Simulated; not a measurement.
# Monolayer TlCrSe2: surface electronic structure, part 3 of 5

How far below the vacuum do the levels of monolayer TlCrSe2 lie, and where along the normal do they sit?

DFT, PBEsol, plane-wave PAW, default files, scalar-relativistic (the session's first sound run).

So far, work function, upper face (eV): step 3 (relaxing the atoms) 4.51.

## 4. Layer-resolved bands, DOS and potential (continued)

A(k,E), total, spin up over k along the path and E. Zero: Fermi level.

Values in eV⁻¹, 12 rows by 16 columns, each cell a mean:
```
1.14 1.60 1.70 1.62 1.45 2.62 4.13 3.56 1.69 1.95 1.85 1.45 1.95 1.89 1.44 1.29
2.22 1.39 1.39 0.72 2.61 1.92 0.37 0.98 2.73 1.96 1.48 0.76 0.20 0.43 1.34 2.17
1.81 2.57 2.39 2.73 1.54 1.13 1.10 1.11 1.20 1.60 2.26 2.38 2.02 1.99 1.52 1.58
1.87 0.78 0.24 0.21 0.18 0.16 0.16 0.16 0.17 0.18 0.18 0.70 0.30 0.35 1.06 1.99
0.96 1.11 1.14 1.20 1.23 1.31 1.55 1.40 1.21 1.13 0.94 1.25 1.61 1.44 1.84 0.98
1.12 1.11 1.16 1.47 2.12 2.34 2.15 2.26 2.62 2.49 2.39 2.33 2.84 2.48 1.17 1.13
0.67 0.22 0.87 1.59 1.98 2.85 3.04 3.05 2.03 1.12 1.27 1.22 1.15 1.10 0.75 0.76
1.15 2.31 1.60 1.35 1.28 0.34 0.13 0.16 0.98 1.21 0.26 0.44 1.24 1.84 2.25 1.08
1.89 1.27 1.92 1.37 0.32 0.06 0.05 0.05 0.09 0.99 1.79 0.97 0.23 0.25 0.87 1.84
2.60 2.10 1.32 1.14 0.76 0.11 0.06 0.08 0.35 1.09 1.13 1.53 1.73 1.83 1.88 2.56
0.68 1.14 0.91 0.09 0.39 1.02 1.04 1.05 0.80 0.12 0.64 1.34 0.57 0.53 1.08 0.71
0.05 0.06 0.38 0.60 0.03 0.04 0.06 0.05 0.03 0.09 0.78 0.48 1.06 0.96 0.19 0.05
```
Columns: k along the path (Å⁻¹) from 0 to 3.09; rows upwards: E (eV) from -7.7 to 2.34.

A(k,E), total, spin dn over k along the path and E. Zero: Fermi level.

Ten even steps from '_' (0.02 eV⁻¹) to '@' (4.85 eV⁻¹), each cell a mean:
```
::--==------::------==%%@@%%++==--==**++::::::--++==--++--::
__::::..--::------++%%##++##@@**++--....::----::::--::__::__
**==----::..__..++**::______::++++==::----__________::====**
::++++++++**##**--....::::::....::==**==++------------====::
##==++**++++====----::::::::::--------==++============--==**
====::__________________________________....____________..==
::::______________________________________::__________::--::
..::--------------------------------..______..__::----==--..
__________....______..::--::..______::----==++==::..--..____
::..____..--------++##**++**##**--::----====++****==::....::
::::----::..::--++++----------==##%%**====----==++++--::::..
__________::::----::++******++::....------....____::..______
--::____--::----==++==::::::--**--..____..--------::--::----
__::======::::::::..____________----..______..----++**--..__
----==**::::::::..______________..::::____::::..____..==----
..::--..====--..__________________..::----::__________::::..
****----::..::______________________::----....::::------++**
**======::------..______________..----::..--==::..::::--==**
--------::______::--::..____::--::____..----------::::..----
____....::__________..::----..__________::::________..--..__
__________::__________________________......--------::______
__________..::________________________::____________________
```
Columns: k along the path (Å⁻¹) from 0 to 3.09; rows upwards: E (eV) from -7.7 to 2.34.

A(k,E), top over k along the path and E. Zero: Fermi level.

Values in eV⁻¹, 12 rows by 16 columns, each cell a mean:
```
1.3 1.3 1.3 1.4 1.8 3.7 5.2 4.7 2.4 1.9 1.5 1.7 2.2 2.5 1.5 1.4
2.9 2.1 1.7 1.7 3.3 2.0 0.3 0.9 3.1 2.9 1.9 0.9 0.5 0.7 2.3 2.9
1.6 2.8 3.4 3.1 1.3 0.5 0.4 0.4 0.8 1.6 2.7 3.3 3.3 3.2 2.3 1.6
1.9 0.9 0.3 0.3 0.4 0.5 0.4 0.5 0.5 0.3 0.2 0.3 0.3 0.5 1.3 2.0
0.9 1.5 1.8 1.9 1.7 1.7 2.5 2.0 1.5 1.7 1.7 1.8 2.0 1.6 1.3 0.9
1.0 1.3 1.4 1.9 2.9 3.3 2.9 3.1 3.6 3.4 3.0 2.6 2.3 2.0 1.1 1.0
0.7 0.2 1.3 1.8 2.2 3.2 3.3 3.4 2.3 1.0 1.3 1.3 1.2 1.3 0.9 0.8
1.2 2.7 1.5 1.6 1.4 0.3 0.1 0.2 1.0 1.6 0.3 0.4 1.1 1.5 2.3 1.2
1.8 1.0 2.2 1.4 0.3 0.1 0.1 0.1 0.1 0.9 2.1 1.0 0.2 0.2 0.6 1.8
2.6 1.9 1.1 1.2 0.9 0.1 0.1 0.1 0.4 1.2 1.1 1.5 1.5 1.7 1.9 2.6
0.4 0.8 0.4 0.1 0.4 1.1 1.1 1.1 0.8 0.1 0.4 0.8 0.7 0.6 0.8 0.4
0.0 0.0 0.1 0.1 0.0 0.0 0.1 0.1 0.0 0.0 0.1 0.3 0.8 0.7 0.1 0.0
```
Columns: k along the path (Å⁻¹) from 0 to 3.09; rows upwards: E (eV) from -7.7 to 2.34.

A(k,E), middle over k along the path and E. Zero: Fermi level.

Values in eV⁻¹, 12 rows by 16 columns, each cell a mean:
```
0.23 0.27 0.34 0.53 0.70 1.53 2.57 2.13 0.99 0.82 0.55 0.48 0.60 0.64 0.30 0.25
0.40 0.34 0.29 0.30 0.98 0.85 0.23 0.51 1.05 0.72 0.34 0.16 0.06 0.12 0.40 0.39
0.24 0.33 0.45 0.63 0.56 0.51 0.42 0.46 0.54 0.44 0.53 0.40 0.27 0.26 0.21 0.22
0.21 0.11 0.05 0.06 0.09 0.10 0.08 0.09 0.10 0.06 0.05 0.08 0.05 0.07 0.15 0.22
0.10 0.17 0.24 0.28 0.27 0.31 0.49 0.39 0.25 0.28 0.28 0.41 0.60 0.33 0.20 0.10
0.40 0.43 0.50 0.74 1.02 1.03 0.79 0.90 1.26 1.14 0.95 0.93 0.90 0.76 0.42 0.40
0.08 0.08 0.39 0.96 1.01 1.21 1.10 1.19 0.90 0.67 0.88 0.84 0.79 0.65 0.17 0.08
0.35 0.90 1.25 0.74 0.78 0.15 0.05 0.06 0.57 0.63 0.13 0.15 0.26 0.76 1.11 0.35
1.11 1.08 0.94 0.96 0.21 0.02 0.02 0.02 0.04 0.76 0.92 0.32 0.08 0.11 0.70 1.10
2.00 1.02 0.94 0.62 0.33 0.05 0.03 0.03 0.16 0.50 0.79 0.71 0.78 0.86 0.91 1.93
0.76 1.16 0.44 0.04 0.14 0.41 0.42 0.42 0.30 0.05 0.39 0.90 0.36 0.39 1.16 0.81
0.04 0.05 0.09 0.09 0.01 0.02 0.02 0.02 0.01 0.02 0.15 0.45 1.11 1.02 0.20 0.04
```
Columns: k along the path (Å⁻¹) from 0 to 3.09; rows upwards: E (eV) from -7.7 to 2.34.

A(k,E), bottom over k along the path and E. Zero: Fermi level.

Values in eV⁻¹, 12 rows by 16 columns, each cell a mean:
```
0.37 1.29 1.58 0.94 0.47 0.17 0.12 0.15 0.23 0.96 1.27 0.33 0.43 0.42 0.86 0.61
1.11 0.64 0.86 0.18 0.58 0.34 0.15 0.21 0.56 0.32 0.90 0.36 0.04 0.05 0.25 0.95
2.14 1.50 0.37 0.54 0.76 1.10 1.21 1.18 0.93 0.65 0.59 0.66 0.04 0.06 0.10 1.83
1.13 0.45 0.04 0.04 0.06 0.10 0.11 0.11 0.08 0.05 0.04 0.85 0.04 0.05 0.49 1.29
0.11 0.08 0.04 0.05 0.09 0.16 0.23 0.20 0.11 0.06 0.04 0.57 0.54 0.67 1.59 0.18
0.59 0.32 0.22 0.24 0.29 0.18 0.05 0.11 0.28 0.33 0.28 0.38 2.00 1.93 0.60 0.61
0.62 0.08 0.05 0.09 0.21 0.45 0.58 0.53 0.29 0.06 0.05 0.08 0.17 0.20 0.41 0.70
0.53 0.87 0.15 0.09 0.07 0.03 0.04 0.03 0.05 0.09 0.03 0.26 1.06 1.08 0.83 0.45
0.63 0.27 0.46 0.15 0.02 0.01 0.01 0.01 0.01 0.06 0.36 0.53 0.16 0.16 0.32 0.61
0.25 0.99 0.41 0.29 0.24 0.04 0.02 0.02 0.12 0.31 0.18 0.69 0.87 0.79 0.57 0.25
0.04 0.18 0.90 0.05 0.11 0.31 0.32 0.32 0.23 0.03 0.42 0.81 0.07 0.05 0.06 0.04
0.01 0.02 0.55 0.98 0.01 0.01 0.02 0.01 0.01 0.12 1.22 0.09 0.05 0.05 0.02 0.01
```
Columns: k along the path (Å⁻¹) from 0 to 3.09; rows upwards: E (eV) from -7.7 to 2.34.

Peaks of A(k,E) at the labelled points: for each region the eleven nearest the zero at most, each over 6 % of that point's highest, and the highest may be left out; weight and spread sum the levels within three half widths or 0.3 eV, so near peaks share levels. Peaks of the spectral function, the first 40 of 114 rows:

| point | weight on | E (eV) | A (1/eV) | weight near the peak | rms spread of levels (eV) |
| --- | --- | --- | --- | --- | --- |
| K | total | -3.46 | 7.918 | 2 | 0.012 |
| K | total | -2.24 | 7.22 | 2 | 0.028 |
| K | total | -1.04 | 4.609 | 2 | 0.117 |
| K | total | -0.82 | 4.732 | 2 | 0.117 |
| K | total | -0.34 | 4.774 | 1 | 0 |
| K | total | 0.06 | 11.11 | 5 | 0.087 |
| K | total | 0.22 | 11.17 | 5 | 0.087 |
| K | total | 0.86 | 5.212 | 3 | 0.119 |
| K | total | 1.12 | 9.622 | 4 | 0.138 |
| K | total | 2.26 | 5.234 | 2 | 0.065 |
| K | total | 2.36 | 5.244 | 2 | 0.065 |
| K | top | -4.42 | 5.241 | 1.303 | 0.007 |
| K | top | -3.46 | 3.854 | 0.971 | 0.012 |
| K | top | -2.24 | 3.178 | 0.876 | 0.028 |
| K | top | -1.04 | 3.795 | 1.668 | 0.117 |
| K | top | -0.82 | 3.799 | 1.668 | 0.117 |
| K | top | -0.36 | 3.422 | 0.788 | 0 |
| K | top | 0.12 | 3.643 | 1.132 | 0.062 |
| K | top | 0.86 | 4.091 | 2.269 | 0.121 |
| K | top | 1.12 | 6.685 | 2.874 | 0.141 |
| K | top | 2.26 | 3.483 | 1.336 | 0.065 |
| K | top | 2.36 | 3.497 | 1.336 | 0.065 |
| K | middle | -5.88 | 9.206 | 2.517 | 0.024 |
| K | middle | -5.08 | 2.074 | 0.496 | 0.011 |
| K | middle | -4.42 | 2.476 | 0.615 | 0.007 |
| K | middle | -2.24 | 1.297 | 0.362 | 0.028 |
| K | middle | 1.12 | 0.944 | 0.382 | 0.125 |
| K | middle | 2.26 | 0.583 | 0.222 | 0.065 |
| K | middle | 2.36 | 0.574 | 0.222 | 0.065 |
| K | bottom | -5.08 | 2.524 | 0.646 | 0.011 |
| K | bottom | -3.46 | 3.714 | 0.952 | 0.012 |
| K | bottom | -2.24 | 2.079 | 0.576 | 0.028 |
| K | bottom | 0.04 | 7.082 | 3.429 | 0.094 |
| K | bottom | 0.22 | 8.13 | 3.429 | 0.094 |
| K | bottom | 1.12 | 1.338 | 0.473 | 0.106 |
| K | bottom | 2.26 | 0.635 | 0.236 | 0.065 |
| K | bottom | 2.36 | 0.636 | 0.236 | 0.065 |
| Γ | total | -3.14 | 8.763 | 4 | 0.146 |
| Γ | total | -2.86 | 10.15 | 6 | 0.189 |
| Γ | total | -2.7 | 9.983 | 4 | 0.082 |

The DOS has structure finer than the step of the table below, so its rows give means over 1 eV, whole bins alone (the curve runs from -17.8 to 5.03 eV). Peaks (eV: height): total -11.6: 13.5, -2.4: 5.97, 0.3: 5.90, 2.0: 4.94; Tl 5d -11.6: 13.3; Se 4p -5.7: 2.14, -3.4: 1.91, -2.4: 3.46, 2.1: 2.10; Cr 3d -2.4: 1.71, -1.3: 2.36, 0.3: 3.49, 2.0: 1.73; Tl 6p 0.3: 0.944, 1.9: 1.06, 3.8: 1.44, 4.6: 0.847.

* holds the states left over by the projection beside any projected weight of its own. Table of DOS by E, zero at the Fermi level; means over each step; 7 of 9 lines; values in states/eV/cell:

| E (eV) | total | Tl 5d | Se 4p | Cr 3d | Tl 6p | Tl 6s | Se 4s |
| --- | --- | --- | --- | --- | --- | --- | --- |
| -17 | 0 | 0 | 0 | 0 | 0 | 0 | 0 |
| -16 | 0.237 | 8.1e-4 | 0.00633 | 7.8e-4 | 0.00712 | 9.0e-4 | 0.145 |
| -15 | 0.750 | 0.00461 | 0.0352 | 0.0128 | 0.0200 | 0.00241 | 0.545 |
| -14 | 1.89 | 0.0210 | 0.0757 | 0.0944 | 0.0295 | 0.00667 | 1.59 |
| -13 | 1.14 | 0.0318 | 0.0251 | 0.107 | 0.00481 | 0.00231 | 0.959 |
| -12 | 7.50 | 7.38 | 0.0169 | 0.00379 | 0.0422 | 0.0301 | 0.0218 |
| -11 | 2.48 | 2.44 | 0.00654 | 0.00221 | 0.0100 | 0.00763 | 0.0114 |
| -10 | 0.00128 | 5.7e-5 | 1.6e-4 | 1.0e-5 | 3.4e-5 | 9.8e-4 | 2.0e-5 |
| -9 | 0.291 | 0.00890 | 0.0344 | 0.00254 | 0.0489 | 0.190 | 0.00436 |
| -8 | 0.402 | 0.00652 | 0.0512 | 0.00594 | 0.122 | 0.208 | 0.00452 |
| -7 | 1.02 | 0.00920 | 0.561 | 0.0946 | 0.122 | 0.173 | 0.0126 |
| -6 | 2.52 | 0.0201 | 1.59 | 0.389 | 0.118 | 0.265 | 0.0533 |
| -5 | 2.06 | 0.0128 | 1.32 | 0.302 | 0.0748 | 0.185 | 0.0930 |
| -4 | 2.44 | 0.00751 | 1.36 | 0.608 | 0.0777 | 0.265 | 0.0595 |
| -3 | 2.67 | 0.00321 | 1.43 | 1.03 | 0.0922 | 0.0449 | 0.0238 |
| -2 | 3.30 | 0.00584 | 1.62 | 1.20 | 0.309 | 0.0684 | 0.0381 |
| -1 | 1.79 | 0.00376 | 0.246 | 1.19 | 0.252 | 0.0513 | 0.00850 |
| 0 | 2.92 | 0.00741 | 0.439 | 1.72 | 0.518 | 0.0987 | 0.0573 |
| 1 | 3.25 | 0.00353 | 0.937 | 1.75 | 0.304 | 0.0492 | 0.0925 |
| 2 | 3.43 | 0.00689 | 1.35 | 1.16 | 0.644 | 0.0810 | 0.0779 |
| 3 | 0.991 | 0.00388 | 0.172 | 0.103 | 0.451 | 0.0641 | 0.00823 |
| 4 | 2.00 | 0.00470 | 0.141 | 0.0475 | 0.720 | 0.0670 | 0.0108 |

Sums over each group's atoms; a table of it gives point samples, which can step over narrow peaks. The DOS of the group by E, zero at the Fermi level; 7 of 9 lines; values in states/eV:

```csv
E (eV),other layers: Tl 5d,layer 2: Cr 3d,layer 1: Se 4p,layer 3: Se 4p,other layers: Tl 6p,other layers: Tl 6s,layer 1: Se 4s
-17,0,0,0,0,0,0,0
-16,5.9e-4,2.6e-4,0.00196,0.00170,0.00576,8.7e-4,0.0317
-15,0.00402,0.0113,0.0130,0.0215,0.0176,0.00188,0.117
-14,0.0286,0.120,0.0503,0.0387,0.0350,0.00912,0.739
-13,0.0244,0.164,0.0147,0.0121,0.00507,0.00291,1.15
-12,8.03,0.00177,3.6e-4,0.0147,0.0605,0.0368,0.00260
-11,0.827,2.7e-4,3.0e-5,8.5e-4,0.00382,0.00201,1.8e-4
-10,0,0,0,0,0,0,0
-9,0.0128,0.00350,0.00389,0.0444,0.0680,0.269,0.00323
-8,0.00297,0.00268,0.00228,0.0224,0.0617,0.106,0.00113
-7,0.00665,0.0935,0.180,0.466,0.0873,0.119,0.00613
-6,0.0181,0.386,0.780,0.862,0.112,0.231,0.0309
-5,0.00897,0.276,0.587,0.703,0.0622,0.106,0.0509
-4,0.00857,0.535,0.688,0.624,0.0643,0.296,0.0235
-3,0.00147,0.781,0.393,0.482,0.0516,0.00613,0.00678
-2,0.00285,0.878,0.861,0.519,0.164,0.0249,0.0106
-1,0.00178,1.23,0.170,0.0701,0.142,0.0300,0.00562
0,0.00519,1.69,0.172,0.203,0.308,0.0390,0.00187
1,0.00330,1.76,0.705,0.341,0.220,0.0236,0.0590
2,0.00945,1.55,1.03,0.767,0.801,0.0483,0.0375
3,0.00588,0.108,0.0558,0.145,0.661,0.0985,0.00788
4,0.00577,0.0509,0.0487,0.102,0.824,0.0851,0.00584
```

This run's widths, added to any smearing of the DOS itself: Gaussian 0.15 eV, Lorentzian 0.05 eV plus 0.05 an eV of depth. The intensity by binding energy, zero at the Fermi level; values in % of the maximum within 13 eV:

```
binding energy (eV)  21.2 eV  60 eV  250 eV  1486.7 eV  8047.8 eV
                 -1    0.610  0.741   0.830      0.277      0.195
                  0     11.2   26.3    24.8       2.22      0.994
                  1     27.8   60.7    57.9       5.20       1.91
                  2     57.1   51.9    61.9       14.6       5.49
                  3     40.9   44.1    49.9       10.7       4.06
                  4     44.3   31.7    41.9       13.3       6.86
                  5     38.5   20.1    31.2       13.1       6.92
                  6     42.5   22.0    33.7       14.2       7.56
                  7     14.2   6.70    10.8       6.00       4.11
                  8     2.50   1.50    2.29       2.58       3.00
                  9     1.41   1.15    1.65       3.36       4.03
                 10    0.516   1.36    1.39       6.00       6.04
                 11        -   5.33    3.37       35.8       35.8
                 12        -   12.4    8.06       81.6       81.7
                 13        -   17.6    26.8       24.1       24.1
                 14        -   15.6    27.7       20.1       21.4
                 15        -   5.85    11.3       9.10       9.83
                 16        -   2.04    4.02       3.61       3.89
                 17        -  0.729    1.28       1.35       1.41
```

Maxima picked by a test of local sharpness, so broad peaks and shoulders can be missing; peaks within 0.45 eV of a curve's cut are left out. Valence peaks, by row:

| photon energy (eV) | binding energy (eV) | height (% of the maximum within 13 eV) | main shell | its share (%) |
| --- | --- | --- | --- | --- |
| 21.2 | 5.7 | 52.67 | Se 4p | 86.68 |
| 21.2 | 4.85 | 39.28 | Se 4p | 87.44 |
| 21.2 | 4.2 | 45.59 | Se 4p | 83.55 |
| 21.2 | 3.4 | 60.04 | Se 4p | 74.99 |
| 21.2 | 2.35 | 100 | Se 4p | 78.73 |
| 21.2 | 1.3 | 46.31 | Cr 3d | 64.81 |
| 21.2 | 0.1 | 15.13 | Cr 3d | 72.67 |
| 60 | 13.2 | 18.94 | Se 4s | 69.33 |
| 60 | 11.7 | 13.97 | Tl 5d | 85.22 |
| 60 | 5.65 | 28.31 | Cr 3d | 77.28 |
| 60 | 3.35 | 54.44 | Cr 3d | 88.84 |
| 60 | 2.4 | 79.71 | Cr 3d | 86.06 |
| 60 | 1.3 | 100 | Cr 3d | 97.49 |
| 60 | 0.1 | 36.29 | Cr 3d | 98.39 |
| 250 | 13.25 | 29.77 | Se 4s | 82.66 |
| 250 | 5.65 | 42.4 | Se 4p | 49.73 |
| 250 | 3.4 | 65.18 | Cr 3d | 66.19 |
| 250 | 2.4 | 100 | Cr 3d | 61.45 |
| 250 | 1.3 | 95.6 | Cr 3d | 91.35 |
| 250 | 0.1 | 34.05 | Cr 3d | 93.94 |
| 1487 | 11.7 | 100 | Tl 5d | 98.04 |
| 1487 | 5.7 | 16.9 | Se 4p | 80.9 |
| 1487 | 4.25 | 14.09 | Se 4p | 78.92 |
| 1487 | 3.4 | 16.18 | Se 4p | 81.74 |
| 1487 | 2.35 | 26.85 | Se 4p | 83.88 |
| 1487 | 1.35 | 8.698 | Se 4p | 52.18 |
| 8048 | 11.7 | 100 | Tl 5d | 97.9 |
| 8048 | 5.65 | 8.901 | Se 4p | 53.08 |
| 8048 | 4.25 | 7.368 | Se 4p | 51.38 |
| 8048 | 2.35 | 10.72 | Se 4p | 70.56 |

From the Fermi level. Planar mean, electrostatic potential against z:

| z (Å) | planar mean, electrostatic potential (eV) |
| --- | --- |
| 0.0 | 3.83 |
| 0.5 | 3.48 |
| 1.0 | 3.13 |
| 1.5 | 3.03 |
| 2.0 | 3.03 |
| 2.5 | 3.03 |
| 3.0 | 3.03 |
| 3.5 | 3.03 |
| 4.0 | 3.03 |
| 4.5 | 3.02 |
| 5.0 | 3.00 |
| 5.5 | 2.91 |
| 6.0 | 2.55 |
| 6.5 | 1.09 |
| 7.0 | -5.52 |
| 7.5 | -13.6 |
| 8.0 | -13.5 |
| 8.5 | -5.08 |
| 9.0 | 1.13 |
| 9.5 | 1.66 |
| 10.0 | -3.24 |
| 10.5 | -6.14 |
| 11.0 | -6.67 |
| 11.5 | -7.80 |
| 12.0 | -10.6 |
| 12.5 | -9.67 |
| 13.0 | -6.62 |
| 13.5 | -6.24 |
| 14.0 | -5.52 |
| 14.5 | -1.42 |
| 15.0 | 3.22 |
| 15.5 | 4.22 |
| 16.0 | 4.44 |
| 16.5 | 4.49 |
| 17.0 | 4.50 |
| 17.5 | 4.51 |
| 18.0 | 4.51 |
| 18.5 | 4.51 |
| 19.0 | 4.51 |
| 19.5 | 4.51 |
| 20.0 | 4.51 |
| 20.5 | 4.38 |
| 21.0 | 4.03 |

Measured cost: 21 s on 4 threads of Arm Neoverse V2, shared host (SCF, states at listed k-points, fields at the nuclei and DOS, PBEsol, spin-polarised, TlCrSe2, 4 atoms, k-mesh 12×12×1, cutoff 420 eV).

(Continued in part 4 of 5.)

[Logs are printed without paths, hosts, clocks, repeated set-up lines and the standing remarks that a program may print on its own settings, such as how far it seeks lower states.]

[Hosts, paths, dates, database ids (printed as entryN), source tags and the programs' standing remarks are cut or masked in the printed files.]

[Maps of the electrostatic potential energy from the program leave out the sawtooth potential of an applied field or a dipole correction, so their vacuum need not be flat; work functions include it.]
